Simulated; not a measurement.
# Charge state 0 of Sc_Sr in SrO (Fm-3m), part 2 of 2

Aim: the structure, spin and electronic states of Sc_Sr in SrO (Fm-3m) with charge 0. The model is a cell of 54 host atoms with 1 Sr taken out and 1 Sc put in.

Plane-wave PAW DFT, r2SCAN; relaxation and single points of a defect supercell.

So far: The starting structure; Relaxing the atoms, r2SCAN.

### Step 2. Relaxing the atoms, r2SCAN (continued)

Level of this step: plane-wave PAW DFT, r2SCAN; relaxation of all atoms of a defect supercell; PAW set soft_1.

Relaxation path:

```csv
step,energy less that of the first step (eV),largest force component (eV/Å)
1,0.0000,1.0337
2,-0.6891,0.8303
3,-1.0878,0.4202
4,-1.2379,0.1948
5,-1.2432,0.4343
6,-1.2790,0.0766
7,-1.2820,0.0208
8,-1.2768,0.1154
9,-1.2827,0.0074
```

Relaxation step 8 was tried and not accepted.

The atoms that moved most (Å, from the sites as typed, ahead of the random displacement, the mean shift of all atoms taken out):

```csv
atom,dx,dy,dz,length
O52,0.005,0.003,-0.323,0.323
O30,-0.005,-0.003,0.321,0.321
O36,-0.291,-0.002,0.005,0.291
O46,0.291,0.002,-0.005,0.291
O34,0.002,0.286,-0.002,0.286
O48,-0.002,-0.283,0.002,0.283
Sr43,0.026,-0.004,-0.026,0.037
Sr11,-0.026,0.004,0.026,0.037
```

The largest force component ends at 0.0074 eV/Å, within the tolerance of 0.02 eV/Å. The energy fell by 1.28 eV, counted from the randomly displaced start.

Neighbours of Sc27 at the end:

```csv
atom,distance (Å)
O52,2.256
O30,2.260
O36,2.288
O46,2.289
O34,2.294
O48,2.298
Sr43,3.612
Sr11,3.612
Sr33,3.613
Sr31,3.613
Sr45,3.614
Sr21,3.614
Sr9,3.615
Sr23,3.615
Sr25,3.615
Sr29,3.615
```

### Step 3. Single point on the relaxed structure

Defect states can disperse in a cell of this size, so the energy is taken again at a 2×2×2 shifted mesh, on the relaxed structure. This run also reports how far each state near the gap is spread, and the spin density at the nuclei.

The sampling is now a 2×2×2 shifted mesh.

Input file q0_M1.point/input.yaml:

```yaml
crystal:
  checkpoint: "../q0_M1.relax.run"
  host: checkpoint
basis:
  ecutwfc: 500
  xc_grid: 2
hamiltonian:
  xc: r2scan
  pseudopotentials: { kind: paw, paw: { folder: soft_1 } }
kpoints:
  mp_grid: { grid: [2, 2, 2], shift: [0.5, 0.5, 0.5] }
magnetization:
  spin_polarized: true
  initial_magnetization: 1
  spin_locking: { lock_magnetization: hard }
scf:
  occupations: { method: fermi_dirac, width: 0.01 }
  max_iter: 100
output:
  forces: true
  eigenvalues: true
  charged_corrections:
    epsilon: 3.86
    static_epsilon: 21.43
    defect_position: [0.5, 0.5, 0.5]
  eigenstates: { localisation: true }
  populations: true
  efg: {}
checkpoint:
  read: "../q0_M1.relax.run"
  write: "../q0_M1.point.run"
  compress: false
  write_wavefunctions: false
  write_every: 100000
```

The run is started by

```
dft run input.yaml --threads 4 --pin off --max-ram 15073MiB --backend cpu --events-out ev --progress --plain --runs-dir out
```

Numbers of over 12 decimals in the logs are rounded to 6 here.

Log:

```text
[...]
crystal.checkpoint: the structure is that of <dir>, a `relax` run, at its step 9: its result, under r2scan at a charge of 0 e; 54 atoms read, 1 with a starting moment; crystal.structure_sha256 for this input is
Sr: output.efg is read without spin–orbit coupling, which moves field gradients at and beside such atoms by some per cent and up to a factor of two; PAW files take it under magnetization.noncollinear and magnetization.spin_orbit
[...]
Crystal: 54 atoms, lattice volume = 927.516 Å³
Basis set: ecut = 500 eV, 23505 PW (Γ), exchange–correlation on 160×160×160 points (8 copies of the dense FFT grid, shifted against one another)
Bands: 271, of which v1, the nominal top of the filled ones, is band 217 counted from 1 (216 counted from 0)
Symmetry: 1 space group operations
[...]
k-points: 4 of 8 (time reversal used)
[...]
Stability of the state it starts from, as read at its close in the collinear treatment: not read, because the mixer in use, unlike msr1, does not test its closes by its own steps (another_mixer); its run was given moments
Starting moments: Σ|m| = 1 μB on 1 of 54 sites; this step starts from the density that it was given
[...]
SCF iter  10: F=-110015.732641 eV  HF=-110015.732641 eV  |F-HF|=2.15e-9  |Δ(HF+E_count)|=   7.17e-8  Δρ=1.08e-6 (↑1.04e-6 ↓1.08e-6)  dr2=2.14e-8  dr2_τ=6.82e-10  dr2_m=4.24e-10  M=1.000 μB ∫|m|=1.140 μB  ethr=2.31e-11  ⟨swp⟩=15.1  Hψ=13026  notcnv=0
SCF 1 converged in 10 iterations: F = -110015.732641 eV  dr2 = 2.14e-8
[...]
this state was not tested for a lower state beside it, because the mixer in use, unlike msr1, does not test its closes by its own steps (another_mixer; see scf.mixing.algorithm and scf.lower_state_search)
SCF converged after 10 iterations
Magnetization: 1.0000 μB (217.0000 up, 216.0000 down)
Absolute magnetization: 1.1346 μB (∫|ρ↑−ρ↓|, with the PAW one-centre terms)
[...]
Per-site moments (μB) at R_I (Å): [(0.00710544, 1.062971), (-0.00156967, 1.054926), (0.00768675, 1.065138), [... 51 left out ...]
Free energy (F): -110015.732641 eV
[...]
Internal energy: -110015.730288 eV  (E = F + TS)
E sigma→0 (E₀):  -110015.731465 eV
Entropy (-TS):   -0.002353 eV (-0.044 meV/atom)
Fermi energy:    11.487398 (↑ 11.571608, ↓ 9.396662) eV
[...]
--- Forces (eV/Å), atoms counted from 1 ---
  atom   1  Sr    -0.00552830    -0.01072203     0.00606756
  atom   2  O      0.00023957    -0.00085308     0.00215678
  [... 8 atoms left out ...]
  atom  11  Sr     0.02711572    -0.03957841    -0.04032117
  [... 11 atoms left out ...]
  atom  23  Sr    -0.05363985     0.01219384    -0.03365455
  [... 3 atoms left out ...]
  atom  27  Sc    -0.00206682    -0.00124441    -0.00268000
  [... 1 atom left out ...]
  atom  29  Sr     0.01522988     0.00819682     0.07151936
  atom  30  O      0.02825041     0.01434476     0.01814540
  [... 3 atoms left out ...]
  atom  34  O     -0.01401679     0.06708101     0.01346734
  [... 1 atom left out ...]
  atom  36  O     -0.05958082     0.01498256    -0.02862107
  [... 9 atoms left out ...]
  atom  46  O      0.05981709    -0.01494758     0.02924992
  [... 1 atom left out ...]
  atom  48  O      0.01484551    -0.06850186    -0.01410684
  [... 3 atoms left out ...]
  atom  52  O     -0.02769388    -0.01465223    -0.01512579
  [... 2 atoms left out ...]
  max |Σ_I F_I| component: 5.64e-3 eV/Å
--- PAW observables at the nuclei: V_zz in 10²¹ V/m², potentials from the cell's mean, atoms counted from 1 ---
  [... 20 lines on atoms farther from the defect left out ...]
  atom  11  Sr V_zz =    +4.110544   η = 0.2668   by run symmetry: allowed
            electrostatic potential = -5511.113407 V   contact ρ = 414135.535856 e/Å³   contact ρ_s (e/Å³): all electrons -0.022175, valence -0.029850
  [... 22 lines on atoms farther from the defect left out ...]
  atom  23  Sr V_zz =    +4.021877   η = 0.3064   by run symmetry: allowed
[...]
atom  27  Sc V_zz =    -0.819736   η = 0.2930   by run symmetry: allowed
[...]
atom  29  Sr V_zz =    +3.797180   η = 0.4027   by run symmetry: allowed
[...]
atom  30  O  V_zz =    +2.539948   η = 0.0162   by run symmetry: allowed
[...]
atom  34  O  V_zz =    +2.679846   η = 0.0363   by run symmetry: allowed
[...]
atom  36  O  V_zz =    +2.655468   η = 0.0471   by run symmetry: allowed
[...]
atom  46  O  V_zz =    +2.656355   η = 0.0484   by run symmetry: allowed
[...]
atom  48  O  V_zz =    +2.690890   η = 0.0340   by run symmetry: allowed
[...]
atom  52  O  V_zz =    +2.529646   η = 0.0151   by run symmetry: allowed
[...]
--- Band table (eV; the first three rows and the last of 8) ---
[...]
[... further k-points left out ...]
--- Löwdin populations: 54 sites ---
  site symbol       q [e]    m [muB]
     0     Sr      8.3323     0.0008
     1      O      7.3636    -0.0030
  [... 8 atoms left out ...]
    10     Sr      8.3262     0.0022
  [... 11 atoms left out ...]
    22     Sr      8.3264     0.0023
  [... 3 atoms left out ...]
    26     Sc      9.8989     0.1101
  [... 1 atom left out ...]
    28     Sr      8.3270     0.0028
    29      O      7.2289    -0.0024
  [... 3 atoms left out ...]
    33      O      7.2381    -0.0026
  [... 1 atom left out ...]
    35      O      7.2367    -0.0025
  [... 9 atoms left out ...]
    45      O      7.2369    -0.0025
  [... 1 atom left out ...]
    47      O      7.2392    -0.0026
  [... 3 atoms left out ...]
    51      O      7.2278    -0.0024
  [... 2 atoms left out ...]
  spilling = 0.019212 (of n_electrons = 433.000000)
```

The job ended after 2 min (4 threads of Intel Xeon 6975P-C (Granite Rapids), shared host; peak memory 6.6 GiB).

The column dr2 measures how far the density is from self-consistency, as an energy; F and HF (Harris–Foulkes) agree once it is small.

Under r2SCAN at a 2×2×2 shifted mesh the largest force component on this structure is 0.07 eV/Å.

States next to the filling edge at the first k-point, on the run's own zero (eigenstates.tsv). The participation number counts the atoms that a state is spread over, of 54; bands count from 0.

```csv
spin,band,energy (eV),occupation,participation,largest share on,share
down,210,7.275,1.00,20.7,O54,0.08
down,211,7.280,1.00,19.3,O54,0.09
down,212,7.283,1.00,20.9,O42,0.09
down,213,7.292,1.00,17.7,O22,0.09
down,214,7.376,1.00,22.6,O54,0.06
down,215,7.378,1.00,22.0,O28,0.07
down,216,11.621,0.00,40.0,Sc27,0.08
down,217,11.636,0.00,41.0,Sc27,0.08
down,218,11.693,0.00,37.4,Sc27,0.09
down,219,12.142,0.00,46.0,Sc27,0.06
down,220,12.159,0.00,51.9,Sr33,0.03
up,211,7.280,1.00,19.1,O54,0.09
up,212,7.284,1.00,21.0,O42,0.09
up,213,7.293,1.00,17.8,O22,0.09
up,214,7.377,1.00,22.7,O54,0.06
up,215,7.379,1.00,22.1,O28,0.07
up,216,11.556,0.82,36.7,Sc27,0.10
up,217,11.587,0.18,39.4,Sc27,0.08
up,218,11.646,0.00,35.2,Sc27,0.10
up,219,12.104,0.00,47.8,Sc27,0.05
up,220,12.120,0.00,39.4,Sc27,0.08
up,221,12.121,0.00,51.2,Sr33,0.03
```

Valence electrons by atom (Löwdin), nearest atoms first, with the excess over far atoms of the same element, which can also hold differences between inequivalent host sites (the log counts sites from 0):

```csv
atom,distance from the centre (Å),electrons,excess
Sc27,0.00,9.899,-
O30,2.26,7.229,-0.142
O52,2.26,7.228,-0.143
O36,2.29,7.237,-0.134
O46,2.29,7.237,-0.134
O48,2.29,7.239,-0.132
O34,2.30,7.238,-0.133
Sr23,3.61,8.326,-0.005
```

The largest moments in the atoms' spheres: Sc27 0.06, Sr13 0.01, Sr41 0.01, Sr17 0.01, Sr37 0.01, Sr5 0.01 μB.

Isotropic hyperfine couplings from the contact spin densities (Fermi contact term with core polarisation, no dipolar part), the largest:

```csv
atom,isotope,distance from the centre (Å),contact spin density (e/Å³),A (MHz)
Sc27,45Sc,0.00,-0.0985,-15.9
Sr13,87Sr,5.17,-0.0881,2.5
Sr41,87Sr,5.16,-0.0881,2.5
Sr17,87Sr,5.17,-0.0869,2.5
Sr37,87Sr,5.17,-0.0869,2.5
Sr5,87Sr,5.18,-0.0824,2.4
Sr49,87Sr,5.18,-0.0824,2.4
Sr3,87Sr,6.32,-0.0546,1.6
Sr51,87Sr,6.32,-0.0545,1.6
Sr35,87Sr,6.32,-0.0525,1.5
```

From the caveats of place-levels on the r2SCAN run of this state at a 2×2×2 shifted mesh, each cut to its opening words:

- charge 0 (1 μB): a band-filling correction moves a carrier to the host's band edge, which changes its energy by -0.073 eV
- charge 0 (1 μB): its alignment with the host at atomic sites is doubtful: the cell is too small to show whether the defect's potential has decayed: take a larger one
- charge 0 (1 μB): its moments are held at its close (magnetization.spin_locking), by a field of 0.077 eV a Bohr magneton, and its energy and levels are of the state that this [...]
- charge 0 (1 μB): flagged: stability check not made

### Step 4. Summary of results

| Quantity | Value |
| --- | --- |
| charge | 0 |
| total moment | 1.00 μB, locked in the input |
| energy gained in the first finished relaxation of this state as set up | 1.28 eV, from the randomly displaced start |
| largest displacement from the ideal sites | 0.32 Å |
| neighbours of Sc27 | O 2.26, O 2.26, O 2.29, O 2.29, O 2.29, O 2.30 Å |
| move of Sc27 off its site | 0.00 Å |
| states at the filling edge | filled in part |

What this shows: At charge 0 the cell relaxes by 1.28 eV from its start (a figure that depends in part on that start) in its first finished relaxation; after the last one (r2SCAN) atoms stand up to 0.32 Å from the ideal sites. place-levels (r2SCAN) holds charge 0 at 1 μB, and puts (+1/0) at 3.84 eV (with band filling) and (0/−1) at 3.85 eV (with band filling) above the valence top, with a gap of 3.80 eV. The energy fell by 1.283 eV from the randomly displaced start; against the sites as typed, O52 ends farthest off, by 0.32 Å, once the mean shift is taken out. Under r2SCAN at a 2×2×2 shifted mesh, some levels at the filling edge are filled in part, under a smearing of 0.01 eV. Under r2SCAN at a 2×2×2 shifted mesh, the place-levels run that reads this state adds a band-filling term of -0.07 eV, which it does where it finds carriers beyond a band edge of the host. Under r2SCAN the spin or a carrier reads as spread out; as far as it is, those hyperfine couplings shrink as the cell grows and aren't those of a centre alone. Limits: r2SCAN makes the gap too small and tends to spread out bound carriers.

[Logs are printed without paths, hosts, clocks, repeated set-up lines and the standing remarks that a program may print on its own settings, such as how far it seeks lower states.]

[Hosts, paths, dates, database ids (printed as entryN), source tags and the programs' standing remarks are cut or masked in the printed files.]

[A defect's name tells the site on which it was built; relaxed atoms can leave that site.]

[For some hosts the program warned that the k-mesh of the response run may be too coarse for force constants and the static dielectric constant; such warnings are not shown here.]
